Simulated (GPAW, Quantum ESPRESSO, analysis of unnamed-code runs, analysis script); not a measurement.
## Where C_Al puts its levels in AlP (F-43m) (Quantum ESPRESSO)

At which Fermi levels does C_Al in AlP (F-43m) change its charge? Model: a cell of 54 host atoms with 1 Al taken out and 1 C put in.

Main program and level: Quantum ESPRESSO 7.5; Quantum ESPRESSO plane-wave DFT, PBEsol, GBRV 1.5 PBEsol potentials.

### Step 1. The structure

The cell holds 54 atoms: 26 Al, 27 P and 1 C. Its edges and angles: a = 11.598 Å, b = 11.598 Å, c = 11.598 Å, α = 60.0°, β = 60.0°, γ = 60.0°. It derives from AlP (space group F-43m). Nearest the centre at fractional (0.333, 0.667, 0.667): C35 at 0.00 Å, P30 at 2.37 Å, P34 at 2.37 Å, P18 at 2.37 Å, P36 at 2.37 Å, Al47 at 3.87 Å, Al51 at 3.87 Å, Al53 at 3.87 Å.

Structure file:

```
CELL_PARAMETERS angstrom
0.00000 8.20136 8.20136
8.20136 0.00000 8.20136
8.20136 8.20136 0.00000
ATOMIC_POSITIONS crystal
Al 0.00000 0.00000 0.00000
P 0.08333 0.08333 0.08333
Al 0.00000 0.00000 0.33333
P 0.08333 0.08333 0.41667
Al 0.00000 0.00000 0.66667
P 0.08333 0.08333 0.75000
Al 0.00000 0.33333 0.00000
P 0.08333 0.41667 0.08333
Al 0.00000 0.33333 0.33333
P 0.08333 0.41667 0.41667
Al 0.00000 0.33333 0.66667
P 0.08333 0.41667 0.75000
Al 0.00000 0.66667 0.00000
P 0.08333 0.75000 0.08333
Al 0.00000 0.66667 0.33333
P 0.08333 0.75000 0.41667
Al 0.00000 0.66667 0.66667
P 0.08333 0.75000 0.75000
Al 0.33333 0.00000 0.00000
P 0.41667 0.08333 0.08333
Al 0.33333 0.00000 0.33333
P 0.41667 0.08333 0.41667
Al 0.33333 0.00000 0.66667
P 0.41667 0.08333 0.75000
Al 0.33333 0.33333 0.00000
P 0.41667 0.41667 0.08333
Al 0.33333 0.33333 0.33333
P 0.41667 0.41667 0.41667
Al 0.33333 0.33333 0.66667
P 0.41667 0.41667 0.75000
Al 0.33333 0.66667 0.00000
P 0.41667 0.75000 0.08333
Al 0.33333 0.66667 0.33333
P 0.41667 0.75000 0.41667
C 0.33333 0.66667 0.66667
P 0.41667 0.75000 0.75000
Al 0.66667 0.00000 0.00000
P 0.75000 0.08333 0.08333
Al 0.66667 0.00000 0.33333
P 0.75000 0.08333 0.41667
Al 0.66667 0.00000 0.66667
P 0.75000 0.08333 0.75000
Al 0.66667 0.33333 0.00000
P 0.75000 0.41667 0.08333
Al 0.66667 0.33333 0.33333
P 0.75000 0.41667 0.41667
Al 0.66667 0.33333 0.66667
P 0.75000 0.41667 0.75000
Al 0.66667 0.66667 0.00000
P 0.75000 0.75000 0.08333
Al 0.66667 0.66667 0.33333
P 0.75000 0.75000 0.41667
Al 0.66667 0.66667 0.66667
P 0.75000 0.75000 0.75000
```

Screening for the image-charge correction: ε∞ = 8.58, ε0 = 10.80, from a response run on this crystal (DFPT, PBEsol, ph.x of Quantum ESPRESSO) at that run's own cell.

The cell's shortest repeat is 11.6 Å.

### Step 2. Quantum ESPRESSO: the charge states

Each charge needs its own total energy at its own relaxed structure. The first state starts from small random displacements of the atoms near the defect, and the others from the structure of a charge already relaxed. A uniform background keeps charged cells neutral.

Method: Quantum ESPRESSO plane-wave DFT, PBEsol, GBRV 1.5 PBEsol potentials. One state in full; the table below says how the others differ.

Contents of pw.in:

```
&CONTROL
  calculation = 'relax'
  prefix = 'pwscf'
  outdir = './tmp'
  pseudo_dir = './pseudo'
  tprnfor = .true.
  disk_io = 'low'
  nstep = 70
  forc_conv_thr = 0.00097
  etot_conv_thr = 0.0001
/
&SYSTEM
  ibrav = 0
  nat = 54
  ntyp = 3
  ecutwfc = 40
  ecutrho = 324
  nbnd = 112
  occupations = 'fixed'
  tot_charge = 1
  nosym = .true.
/
&ELECTRONS
  conv_thr = 5d-08
  electron_maxstep = 100
  mixing_beta = 0.5
/
&IONS
  ion_dynamics = 'bfgs'
/
ATOMIC_SPECIES
Al    26.9815 al_pbesol_v1.uspp.F.UPF
P     30.9738 p_pbesol_v1.5.uspp.F.UPF
C     12.0110 c_pbesol_v1.2.uspp.F.UPF
CELL_PARAMETERS angstrom
   0.0000000000    8.2013631476    8.2013631476
   8.2013631476    0.0000000000    8.2013631476
   8.2013631476    8.2013631476    0.0000000000
ATOMIC_POSITIONS crystal
Al     0.0000000000    0.0000000000    0.0000000000
P      0.0833333334    0.0833333334    0.0833333334
[... 14 atom lines left out ...]
Al     0.0000000000    0.6666666667    0.6666666667
P      0.0825724100    0.7514853966    0.7455073849
[... 4 atom lines left out ...]
Al     0.3333333333    0.0000000000    0.6666666667
[... 5 atom lines left out ...]
Al     0.3333333333    0.3333333333    0.6666666667
P      0.4131888600    0.4208308010    0.7477207041
[... 2 atom lines left out ...]
Al     0.3333333333    0.6666666667    0.3333333333
P      0.4150623933    0.7494972894    0.4137125542
C      0.3314999888    0.6640129404    0.6717996288
P      0.4118789110    0.7521244586    0.7495730430
[... 10 atom lines left out ...]
Al     0.6666666667    0.3333333333    0.6666666667
[... 3 atom lines left out ...]
Al     0.6666666667    0.6666666667    0.3333333333
[... 1 atom line left out ...]
Al     0.6666666667    0.6666666667    0.6666666667
P      0.7500000000    0.7500000000    0.7500000000
K_POINTS crystal
1
0.25 0.25 0.25 1.0
```

Contents of pp_potential.in:

```
&INPUTPP
  prefix = 'pwscf'
  outdir = './tmp'
  filplot = 'potential.dat'
  plot_num = 11
/
&PLOT
  nfile = 1
  filepp(1) = 'potential.dat'
  iflag = 3
  output_format = 6
  fileout = 'potential.cube'
/
```

Started as:

```
OMP_NUM_THREADS=1 mpirun -n 4 pw.x -in pw.in > pw.out
OMP_NUM_THREADS=1 mpirun -n 4 pp.x -in pp_potential.in > pp_potential.out
```

Output:

```text
[shortened: banners, details of potentials and solvers, and blank lines are left out]
     bravais-lattice index     =            0
     lattice parameter (alat)  =      21.9179  a.u.
     unit-cell volume          =    7445.3432 (a.u.)^3
     number of atoms/cell      =           54
     number of atomic types    =            3
     number of electrons       =       216.00
     number of Kohn-Sham states=          112
     kinetic-energy cutoff     =      40.0000  Ry
     charge density cutoff     =     324.0000  Ry
     scf convergence threshold =      5.0E-08
     mixing beta               =       0.5000
     number of iterations used =            8  plain     mixing
     energy convergence thresh.=      1.0E-04
     force convergence thresh. =      9.7E-04
     Exchange-correlation= SLA  PW   PSX  PSC
                           (   1   4  10   8   0   0   0)
     nstep                     =           70
     crystal axes: (cart. coord. in units of alat)
               a(1) = (   0.000000   0.707107   0.707107 )
               a(2) = (   0.707107   0.000000   0.707107 )
               a(3) = (   0.707107   0.707107   0.000000 )
     PseudoPot. # 1 for Al read from file:
     al_pbesol_v1.uspp.F.UPF
     Pseudo is Ultrasoft + core correction, Zval =  3.0
[...]
PseudoPot. # 2 for P  read from file:
     p_pbesol_v1.5.uspp.F.UPF
     Pseudo is Ultrasoft + core correction, Zval =  5.0
[...]
PseudoPot. # 3 for C  read from file:
     c_pbesol_v1.2.uspp.F.UPF
     Pseudo is Ultrasoft + core correction, Zval =  4.0
     atomic species   valence    mass     pseudopotential
     Al                3.00    26.98150     Al( 1.00)
[...]
Total force =     0.006211     Total SCF correction =     0.000028
[...]
number of scf cycles    =  11
     number of bfgs steps    =  10
     energy             old  =    -604.6651919831 Ry
     energy             new  =    -604.6654447973 Ry
     CASE: energy            _new < energy            _old
     new trust radius        =       0.0045278235 bohr
[...]
ATOMIC_POSITIONS (crystal)
Al              -0.0008686938        0.0006951957        0.0006873582
[...]
Self-consistent Calculation
     iteration #  1     ecut=    40.00 Ry     beta= 0.50
     total energy              =    -604.66549753 Ry
     estimated scf accuracy    <       0.00002043 Ry
     iteration #  2     ecut=    40.00 Ry     beta= 0.50
[...]
total energy              =    -604.66550500 Ry
     estimated scf accuracy    <          2.0E-09 Ry
     iteration #  8     ecut=    40.00 Ry     beta= 0.50
[...]
k = 0.1768 0.1768 0.1768 ( 31782 PWs)   bands (ev):
    -8.7631  -6.3434  -5.8298  -5.6072  -5.6058  -5.4316  -5.3809  -5.3806
[...]
highest occupied, lowest unoccupied level (ev):     4.8726    5.8041
!    total energy              =    -604.66550500 Ry
     estimated scf accuracy    <          2.3E-10 Ry
[...]
convergence has been achieved in   8 iterations
     Forces acting on atoms (cartesian axes, Ry/au):
     atom    1 type  1   force =     0.00002762   -0.00000763    0.00004529
[...]
Total force =     0.004645     Total SCF correction =     0.000031
[...]
bfgs converged in  12 scf cycles and  11 bfgs steps
[...]
End of BFGS Geometry Optimization
     Final energy             =    -604.6655050019 Ry
[...]
ATOMIC_POSITIONS (crystal)
Al              -0.0008686938        0.0006951957        0.0006873582
[...]
JOB DONE.
```

Run time: 18 min. Hardware: 4 MPI ranks of Arm Neoverse V1, shared host; peak memory 3.7 GiB; 73 min of CPU time.

The runs, on 4 MPI ranks of Arm Neoverse V1, shared host:

| charge | moment held (μB) | k-points | occupations | outcome | force calls | largest force component (eV/Å) | time |
| --- | --- | --- | --- | --- | --- | --- | --- |
| +1 | no spin | one point at (¼, ¼, ¼) | fixed | converged | 12 | 0.020 | 18 min |
| +1 | no spin | 2×2×2 shifted by half a step | fixed | converged | 1 | 0.10 | 5.4 min |
| 0 | 1 | one point at (¼, ¼, ¼) | fixed | converged | 8 | 0.015 | 23 min |
| 0 | 1 | 2×2×2 shifted by half a step | fixed | converged | 1 | 0.14 | 11 min |

### Step 3. Corrections and levels

A charged cell interacts with its periodic copies and the background. The energy of a point charge, screened by the host's static dielectric constant, removes the leading part. The potential at far atoms (Gaussian weight of 0.7 Å), less the host's and less the model's, gives a shift, which enters times the charge.

The host is the defect-free supercell at the same k-points; band edges come from the unit cell, dense mesh. Chemical potentials: Al (fcc), C (diamond) and P (black phosphorus), in the same program.

Quantum ESPRESSO, by state, in eV:

| charge | moment (μB) | energy over the host, electrons at the valence top | point-charge term | shift at far sites | its spread | correction |
| --- | --- | --- | --- | --- | --- | --- |
| +1 | 0 | -61.584 | 0.186 | -0.020 | 0.026 | 0.166 |
| 0 | 1 | -60.456 | 0.000 | 0.014 | 0.029 | 0.000 |

Potentials at atomic sites for charge +1, some of the atoms:

| atom | distance from the model charge, at the starting site (Å) | potential less the host's (eV) | point-charge model (eV) |
| --- | --- | --- | --- |
| P36 | 1.985 | -0.470 | -0.309 |
| P18 | 2.000 | -0.482 | -0.304 |
| Al31 | 3.800 | -0.048 | -0.016 |
| Al13 | 3.802 | -0.049 | -0.016 |
| Al5 | 3.806 | -0.048 | -0.015 |
| Al33 | 3.816 | -0.039 | -0.015 |
| P22 | 4.539 | -0.032 | 0.028 |
| P14 | 4.541 | -0.034 | 0.028 |
| P8 | 4.542 | -0.025 | 0.028 |
| P16 | 4.548 | -0.018 | 0.028 |
| Al1 | 5.479 | 0.029 | 0.063 |
| Al7 | 5.481 | 0.035 | 0.063 |
| P20 | 5.951 | 0.055 | 0.052 |
| P54 | 5.955 | 0.054 | 0.052 |
| Al27 | 6.692 | 0.011 | 0.063 |
| Al37 | 6.694 | 0.069 | 0.063 |
| P44 | 7.102 | 0.044 | 0.077 |
| P2 | 7.102 | 0.045 | 0.077 |

Levels between the charges obtained, the lowest state of each, in eV from the valence top:

| level | corrected | uncorrected |
| --- | --- | --- |
| (+1/0) | 0.963 | 1.129 |

Limit set by the element alone; other compounds of these elements are not counted. Chemical potentials from the elements' reference states: Al 0.00 eV, P -1.14 eV, C 0.00 eV. Formation energies (Al-rich), with the Fermi level at the valence top and at the conduction bottom (gap 1.45 eV):

| charge | at valence top (eV) | at conduction bottom (eV) | correction included (eV) |
| --- | --- | --- | --- |
| +1 | 4.01 | 5.46 | 0.17 |
| 0 | 4.97 | 4.97 | 0.00 |

```tsv
Fermi level (eV)	lowest formation energy (eV)
0.00	4.01
0.13	4.14
0.26	4.27
0.40	4.40
0.53	4.54
0.66	4.67
0.79	4.80
0.92	4.93
1.05	4.97
1.19	4.97
1.32	4.97
1.45	4.97
```

Limit set by the element alone; other compounds of these elements are not counted. Chemical potentials from the elements' reference states: P 0.00 eV, Al -1.14 eV, C 0.00 eV. Formation energies (P-rich), with the Fermi level at the valence top and at the conduction bottom (gap 1.45 eV):

| charge | at valence top (eV) | at conduction bottom (eV) | correction included (eV) |
| --- | --- | --- | --- |
| +1 | 2.87 | 4.32 | 0.17 |
| 0 | 3.83 | 3.83 | 0.00 |

(Fermi level (eV), lowest formation energy (eV)): (0.00, 2.87), (0.13, 3.00), (0.26, 3.13), (0.40, 3.26), (0.53, 3.39), (0.66, 3.52), (0.79, 3.66), (0.92, 3.79), (1.05, 3.83), (1.19, 3.83), (1.32, 3.83), (1.45, 3.83)

### Step 4. Outcome

```yaml
gap_of_the_host: 1.45 eV
level_plus_1_over_0: 0.96 eV above the valence top
formation_energy_at_charge_plus_1_fermi_level_at_the_valence_top_the_exchanged_atoms_from_their_elements: 4.01 eV
formation_energy_at_charge_0_fermi_level_at_the_valence_top_the_exchanged_atoms_from_their_elements: 4.97 eV
```

In words: With Quantum ESPRESSO, C_Al has (+1/0) at 0.96 eV above the valence top, in a gap of 1.45 eV (charges 0 to +1 were run). The largest correction, 0.166 eV at charge +1, is 0.186 eV from the point charge and -0.020 eV from the shift. At charge 0, the lowest that was run, an empty one-electron level stands about 0.9 eV above the valence top, so further levels may lie in the gap at charges that weren't run. At the relaxations' single k-point the defect-free supercell missed the unit cell's energy by 0.09 eV an atom, so the energies were taken again on a 2×2×2 mesh, where forces reach 0.14 eV/Å: the structures are not quite minima there. The foreign element is taken from its own standard phase; compounds that it forms with the host's elements would lower its chemical potential, for oxides and fluorides by several eV, and raise these energies as much. What this leaves open: PBEsol makes the gap too small and tends to spread out bound carriers; force components of up to 0.14 eV/Å remain in a run at the final settings.

[Logs are printed without paths, hosts, clocks, repeated set-up lines and the standing remarks that a program may print on its own settings, such as how far it seeks lower states.]

[Hosts, paths, dates, database ids (printed as entryN), source tags and the programs' standing remarks are cut or masked in the printed files.]

[Where a table of states has a column of steps, it counts the stored structures, which are thinned; the runs took as many ionic steps or more.]

[For some hosts the program warned that the k-mesh of the response run may be too coarse for force constants and the static dielectric constant; such warnings are not shown here.]
